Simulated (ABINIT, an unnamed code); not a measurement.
## Mo (Im-3m): electron-phonon coupling

How strong is the electron-phonon coupling in Mo (Im-3m)?

Program: ABINIT 10.8.3. Level of theory: DFT PBE, scalar-relativistic, plane waves, PseudoDojo norm-conserving pseudopotentials. Results are calculated unless marked as measured.

### Step 1. Set-up

It takes space group Im-3m (No. 229, cubic). Conventional cell: a = 3.147 Å, b = 3.147 Å, c = 3.147 Å, α = 90.00°, β = 90.00°, γ = 90.00°. Mo has 8 Mo at 2.73 Å nearest.

### Step 2. A probe with smearing

A first run with smearing and empty bands tells whether the crystal has a gap, which decides between fixed occupations and smearing later on.

The input, probe.abi:

```
# ground state
tolvrs 1.0d-08
prtden 1
prtwf 1

# basis, mesh and filling
ecut 36.0
ngkpt 8 8 8
nshiftk 1
shiftk 0.0 0.0 0.0
istwfk *1
occopt 7
tsmear 0.005
nband 13
nstep 100
diemac 9.0
prtebands 0
prtgsr 0

# cell and atoms
acell 5.149947249 5.149947249 5.149947249
rprim 
    -0.5773502692 0.5773502692 0.5773502692
    0.5773502692 -0.5773502692 0.5773502692
    0.5773502692 0.5773502692 -0.5773502692
ntypat 1
znucl 42
natom 1
typat 1
xred 
    0.0 0.0 0.0
pp_dirpath "./pseudo"
pseudos "Mo.upf"
```

Launch:

```console
$ OMP_NUM_THREADS=1 mpirun -n 16 abinit probe.abi > probe.log
```

Numbers of over 12 decimals in the logs are rounded to 6 here.

probe.abo, the main output file:

```text
[banners, grids, parts of the stress and lines that vanish by symmetry left out]
- input  file    -> probe.abi
- output file    -> probe.abo
- root for input  files -> probei
[...]
Symmetries : space group Im -3 m (#229); Bravais cI (body-center cubic)
[...]
mpw =        1094          nfft =       27000          nkpt =          29
[...]
== DATASET  1 ==================================================================
[...]
-    --> not optimal distribution: autoparal keyword recommended in input file <--
[...]
cutoff_energies: {ecut:  36.0, pawecutdg:  -1.0, }
[...]
ETOT  1  -70.235672926863    -7.024E+01 1.224E-01 1.016E+02
 ETOT  2  -70.270530204145    -3.486E-02 7.007E-03 3.117E+01
 ETOT  3  -70.277712046980    -7.182E-03 1.444E-02 3.729E-03
 ETOT  4  -70.277715170249    -3.123E-06 6.971E-04 6.747E-05
 ETOT  5  -70.277715185178    -1.493E-08 9.217E-04 1.983E-07
 ETOT  6  -70.277715185210    -3.176E-11 1.326E-04 2.555E-10
 At SCF step    6       vres2   =  2.55E-10 < tolvrs=  1.00E-08 =>converged.
[...]
sigma(1 1)= -1.28347884E-04  sigma(3 2)=  0.00000000E+00
  sigma(2 2)= -1.28347884E-04  sigma(3 1)=  0.00000000E+00
  sigma(3 3)= -1.28347884E-04  sigma(2 1)=  0.00000000E+00
[...]
convergence: {deltae: -3.176E-11, res2:  2.555E-10, residm:  1.326E-04, diffor: null, }
etotal    :  -7.02777152E+01
[...]
sigma(1 1)= -1.28347884E-04  sigma(3 2)=  0.00000000E+00
  sigma(2 2)= -1.28347884E-04  sigma(3 1)=  0.00000000E+00
  sigma(3 3)= -1.28347884E-04  sigma(2 1)=  0.00000000E+00
[...]
- sigma(1 1)= -3.77612512E+00  sigma(3 2)=  0.00000000E+00
- sigma(2 2)= -3.77612512E+00  sigma(3 1)=  0.00000000E+00
- sigma(3 3)= -3.77612512E+00  sigma(2 1)=  0.00000000E+00
[...]
fcart     -0.0000000000E+00 -0.0000000000E+00 -0.0000000000E+00
           strten     -1.2834788396E-04 -1.2834788396E-04 -1.2834788396E-04
================================================================================

[key lines of the parts left out:]
pressure_GPa:   3.7761E+00
```

The job ended after 2.2 s (16 MPI ranks of Arm Neoverse V2, shared host).

Numbers from this step:

```yaml
volume_per_atom: 15.58 Å³
pressure: 3.776 GPa
gap_on_the_k_mesh: 0 eV
```

No gap opens on this mesh, so smearing is kept; the printed pressure holds the stress of the finite basis too.

### Step 3. Relaxation

The harmonic expansion needs vanishing forces, and a free crystal bears no stress, so cell and atoms are brought to rest. Stress is more sensitive to the basis than forces are: the last 3 Ha under the cutoff are smoothed with ecutsm, and the cutoff is raised above that of the later runs.

The input, relax.abi:

```
# relaxation
ionmov 2
optcell 2
dilatmx 1.08
ntime 40
tolmxf 1.0d-05
tolvrs 1.0d-14
prtwf 0
prtden 0
chksymtnons 0

# basis, mesh and filling
ecut 44.0
ecutsm 3.0
ngkpt 12 12 12
nshiftk 1
shiftk 0.0 0.0 0.0
istwfk *1
occopt 7
tsmear 0.01
nband 13
nstep 100
diemac 1000000.0
prtebands 0
prtgsr 0

# cell and atoms
acell 5.149947249 5.149947249 5.149947249
rprim 
    -0.5773502692 0.5773502692 0.5773502692
    0.5773502692 -0.5773502692 0.5773502692
    0.5773502692 0.5773502692 -0.5773502692
ntypat 1
znucl 42
natom 1
typat 1
xred 
    0.0 0.0 0.0
pp_dirpath "./pseudo"
pseudos "Mo.upf"
```

Launch:

```console
$ OMP_NUM_THREADS=1 mpirun -n 16 abinit relax.abi > relax.log
```

relax.abo, the main output file:

```text
[banners, grids, parts of the stress and lines that vanish by symmetry left out]
- input  file    -> relax.abi
- output file    -> relax.abo
- root for input  files -> relaxi
[...]
Symmetries : space group Im -3 m (#229); Bravais cI (body-center cubic)
[...]
mpw =        1878          nfft =       46656          nkpt =          72
[...]
== DATASET  1 ==================================================================
[...]
cutoff_energies: {ecut:  44.0, pawecutdg:  -1.0, }
[...]
ETOT  1  -70.235083522758    -7.024E+01 1.894E-01 1.669E+02
 ETOT  2  -70.274634982502    -3.955E-02 2.433E-02 3.565E+01
 ETOT  3  -70.279311839931    -4.677E-03 4.921E-03 4.668E-03
 ETOT  4  -70.279313245540    -1.406E-06 2.815E-03 8.945E-05
 ETOT  5  -70.279313255929    -1.039E-08 1.699E-03 4.029E-07
[...]
At SCF step    8       vres2   =  2.38E-15 < tolvrs=  1.00E-14 =>converged.
[...]
sigma(1 1)= -1.26455377E-04  sigma(3 2)=  0.00000000E+00
  sigma(2 2)= -1.26455377E-04  sigma(3 1)=  0.00000000E+00
  sigma(3 3)= -1.26455377E-04  sigma(2 1)=  0.00000000E+00
[...]
convergence: {deltae: -4.121E-13, res2:  2.376E-15, residm:  5.733E-04, diffor: null, }
etotal    :  -7.02793133E+01
[...]
ETOT  1  -70.278920423564    -7.028E+01 2.224E-04 3.893E+00
[...]
At SCF step    8       vres2   =  3.22E-16 < tolvrs=  1.00E-14 =>converged.
[...]
sigma(1 1)= -2.19595793E-05  sigma(3 2)=  0.00000000E+00
  sigma(2 2)= -2.19595793E-05  sigma(3 1)=  0.00000000E+00
  sigma(3 3)= -2.19595793E-05  sigma(2 1)=  0.00000000E+00
[...]
convergence: {deltae: -1.364E-12, res2:  3.216E-16, residm:  2.420E-06, diffor: null, }
etotal    :  -7.02794018E+01
[...]
ETOT  1  -70.279382583023    -7.028E+01 2.994E-06 1.774E-01
[...]
At SCF step    7       vres2   =  1.25E-15 < tolvrs=  1.00E-14 =>converged.
[...]
sigma(1 1)= -3.92294552E-07  sigma(3 2)=  0.00000000E+00
  sigma(2 2)= -3.92294552E-07  sigma(3 1)=  0.00000000E+00
  sigma(3 3)= -3.92294552E-07  sigma(2 1)=  0.00000000E+00
[...]
convergence: {deltae: -3.126E-12, res2:  1.248E-15, residm:  1.422E-07, diffor: null, }
etotal    :  -7.02794046E+01
[...]
ETOT  1  -70.279404626938    -7.028E+01 2.468E-07 5.901E-05
[...]
ETOT  5  -70.279404634280     6.963E-13 4.009E-08 1.296E-13
 ETOT  6  -70.279404634282    -2.245E-12 2.706E-08 5.389E-16
 At SCF step    6       vres2   =  5.39E-16 < tolvrs=  1.00E-14 =>converged.
[...]
sigma(1 1)= -1.25066349E-09  sigma(3 2)=  0.00000000E+00
  sigma(2 2)= -1.25066347E-09  sigma(3 1)=  0.00000000E+00
  sigma(3 3)= -1.25066348E-09  sigma(2 1)=  0.00000000E+00
[...]
convergence: {deltae: -2.245E-12, res2:  5.389E-16, residm:  2.706E-08, diffor: null, }
etotal    :  -7.02794046E+01
[...]
At Broyd/MD step   4, gradients are converged :
[...]
sigma(1 1)= -1.25066349E-09  sigma(3 2)=  0.00000000E+00
  sigma(2 2)= -1.25066347E-09  sigma(3 1)=  0.00000000E+00
  sigma(3 3)= -1.25066348E-09  sigma(2 1)=  0.00000000E+00
[...]
- sigma(1 1)= -3.67957902E-05  sigma(3 2)=  0.00000000E+00
- sigma(2 2)= -3.67957897E-05  sigma(3 1)=  0.00000000E+00
- sigma(3 3)= -3.67957898E-05  sigma(2 1)=  0.00000000E+00
[...]
fcart     -0.0000000000E+00 -0.0000000000E+00 -0.0000000000E+00
           strten     -1.2506634894E-09 -1.2506634721E-09 -1.2506634756E-09
================================================================================

[key lines of the parts left out:]
pressure_GPa:   3.6796E-05
Total energy (etotal) [Ha]= -7.02794046342821E+01
```

The job ended after 11 s (16 MPI ranks).

Step by step:

| step | energy less that of the first step (eV) | largest force (eV/Å) | volume (Å³) |
| --- | --- | --- | --- |
| 1 | 0.0000 | 0.0000 | 15.58 |
| 2 | -0.0024 | 0.0000 | 15.76 |
| 3 | -0.0025 | 0.0000 | 15.80 |
| 4 | -0.0025 | 0.0000 | 15.80 |

| conventional cell, symmetrised | before | after | change |
| --- | --- | --- | --- |
| a (Å) | 3.147 | 3.161 | +0.5 % |
| b (Å) | 3.147 | 3.161 | +0.5 % |
| c (Å) | 3.147 | 3.161 | +0.5 % |
| volume (Å³/atom) | 15.58 | 15.80 | +1.4 % |

Final coordinates:

```
Mo
1.0
    -1.58068    1.58068    1.58068
     1.58068   -1.58068    1.58068
     1.58068    1.58068   -1.58068
Mo
1
Direct
  0.00000 0.00000 0.00000
```

This step gave:

```yaml
volume_per_atom: 15.80 Å³
pressure: 3.68e-5 GPa
```

The volume changes by +1.4 % in this run and stands +1.4 % from the first cell.

### Step 4. Ground state

First-order wavefunctions inherit every error of the ground state, hence the very tight tolvrs. Smearing stays on, as the first look found no gap above 0.3 eV.

The input, gs.abi:

```
# ground state
tolvrs 1.0d-16
prtden 1
prtwf 1

# basis, mesh and filling
ecut 36.0
ngkpt 12 12 12
nshiftk 1
shiftk 0.0 0.0 0.0
istwfk *1
occopt 7
tsmear 0.01
nband 13
nstep 100
diemac 1000000.0
prtebands 0
prtgsr 0

# cell and atoms
acell 5.173722897 5.173722897 5.173722897
rprim 
    -0.5773502692 0.5773502692 0.5773502692
    0.5773502692 -0.5773502692 0.5773502692
    0.5773502692 0.5773502692 -0.5773502692
ntypat 1
znucl 42
natom 1
typat 1
xred 
    0.0 0.0 0.0
pp_dirpath "./pseudo"
pseudos "Mo.upf"
```

Launch:

```console
$ OMP_NUM_THREADS=1 mpirun -n 16 abinit gs.abi > gs.log
```

gs.abo, the main output file:

```text
[banners, grids, parts of the stress and lines that vanish by symmetry left out]
- input  file    -> gs.abi
- output file    -> gs.abo
- root for input  files -> gsi
[...]
Symmetries : space group Im -3 m (#229); Bravais cI (body-center cubic)
[...]
mpw =        1144          nfft =       27000          nkpt =          72
[...]
== DATASET  1 ==================================================================
[...]
cutoff_energies: {ecut:  36.0, pawecutdg:  -1.0, }
[...]
ETOT  1  -70.234266396583    -7.023E+01 1.480E-01 1.016E+02
 ETOT  2  -70.273901157445    -3.963E-02 2.074E-01 2.341E+01
 ETOT  3  -70.279266967940    -5.366E-03 1.213E-02 2.797E-03
 ETOT  4  -70.279269127103    -2.159E-06 1.454E-03 9.515E-05
 ETOT  5  -70.279269147462    -2.036E-08 8.601E-04 3.334E-07
 ETOT  6  -70.279269147526    -6.474E-11 5.595E-04 2.421E-10
 ETOT  7  -70.279269147525     9.095E-13 3.115E-04 9.676E-12
 ETOT  8  -70.279269147523     2.302E-12 2.589E-04 8.764E-16
 ETOT  9  -70.279269147525    -2.331E-12 1.612E-04 1.522E-17
 At SCF step    9       vres2   =  1.52E-17 < tolvrs=  1.00E-16 =>converged.
[...]
sigma(1 1)=  1.93204530E-05  sigma(3 2)=  0.00000000E+00
  sigma(2 2)=  1.93204530E-05  sigma(3 1)=  0.00000000E+00
  sigma(3 3)=  1.93204530E-05  sigma(2 1)=  0.00000000E+00
[...]
convergence: {deltae: -2.331E-12, res2:  1.522E-17, residm:  1.612E-04, diffor: null, }
etotal    :  -7.02792691E+01
[...]
sigma(1 1)=  1.93204530E-05  sigma(3 2)=  0.00000000E+00
  sigma(2 2)=  1.93204530E-05  sigma(3 1)=  0.00000000E+00
  sigma(3 3)=  1.93204530E-05  sigma(2 1)=  0.00000000E+00
[...]
- sigma(1 1)=  5.68427352E-01  sigma(3 2)=  0.00000000E+00
- sigma(2 2)=  5.68427352E-01  sigma(3 1)=  0.00000000E+00
- sigma(3 3)=  5.68427352E-01  sigma(2 1)=  0.00000000E+00
[...]
fcart     -0.0000000000E+00 -0.0000000000E+00 -0.0000000000E+00
           strten      1.9320452981E-05  1.9320452981E-05  1.9320452981E-05
================================================================================

[key lines of the parts left out:]
pressure_GPa:  -5.6843E-01
```

Run time: 3.5 s. Hardware: 16 MPI ranks; 54 s of CPU time.

Read from the output:

```
pressure : -0.5684 GPa
```

The cell stands at -0.57 GPa: the relaxation ran with a smoothed and higher cutoff, and the difference is a stress of the finite basis.

(Continued in part 2 of 7.)

[Host names and launcher messages were left out of these logs when they were recorded.]

[Logs are printed without paths, hosts, clocks, repeated set-up lines and the standing remarks that a program may print on its own settings, such as how far it seeks lower states.]

[Hosts, paths, dates, database ids (printed as entryN), source tags and the programs' standing remarks are cut or masked in the printed files.]
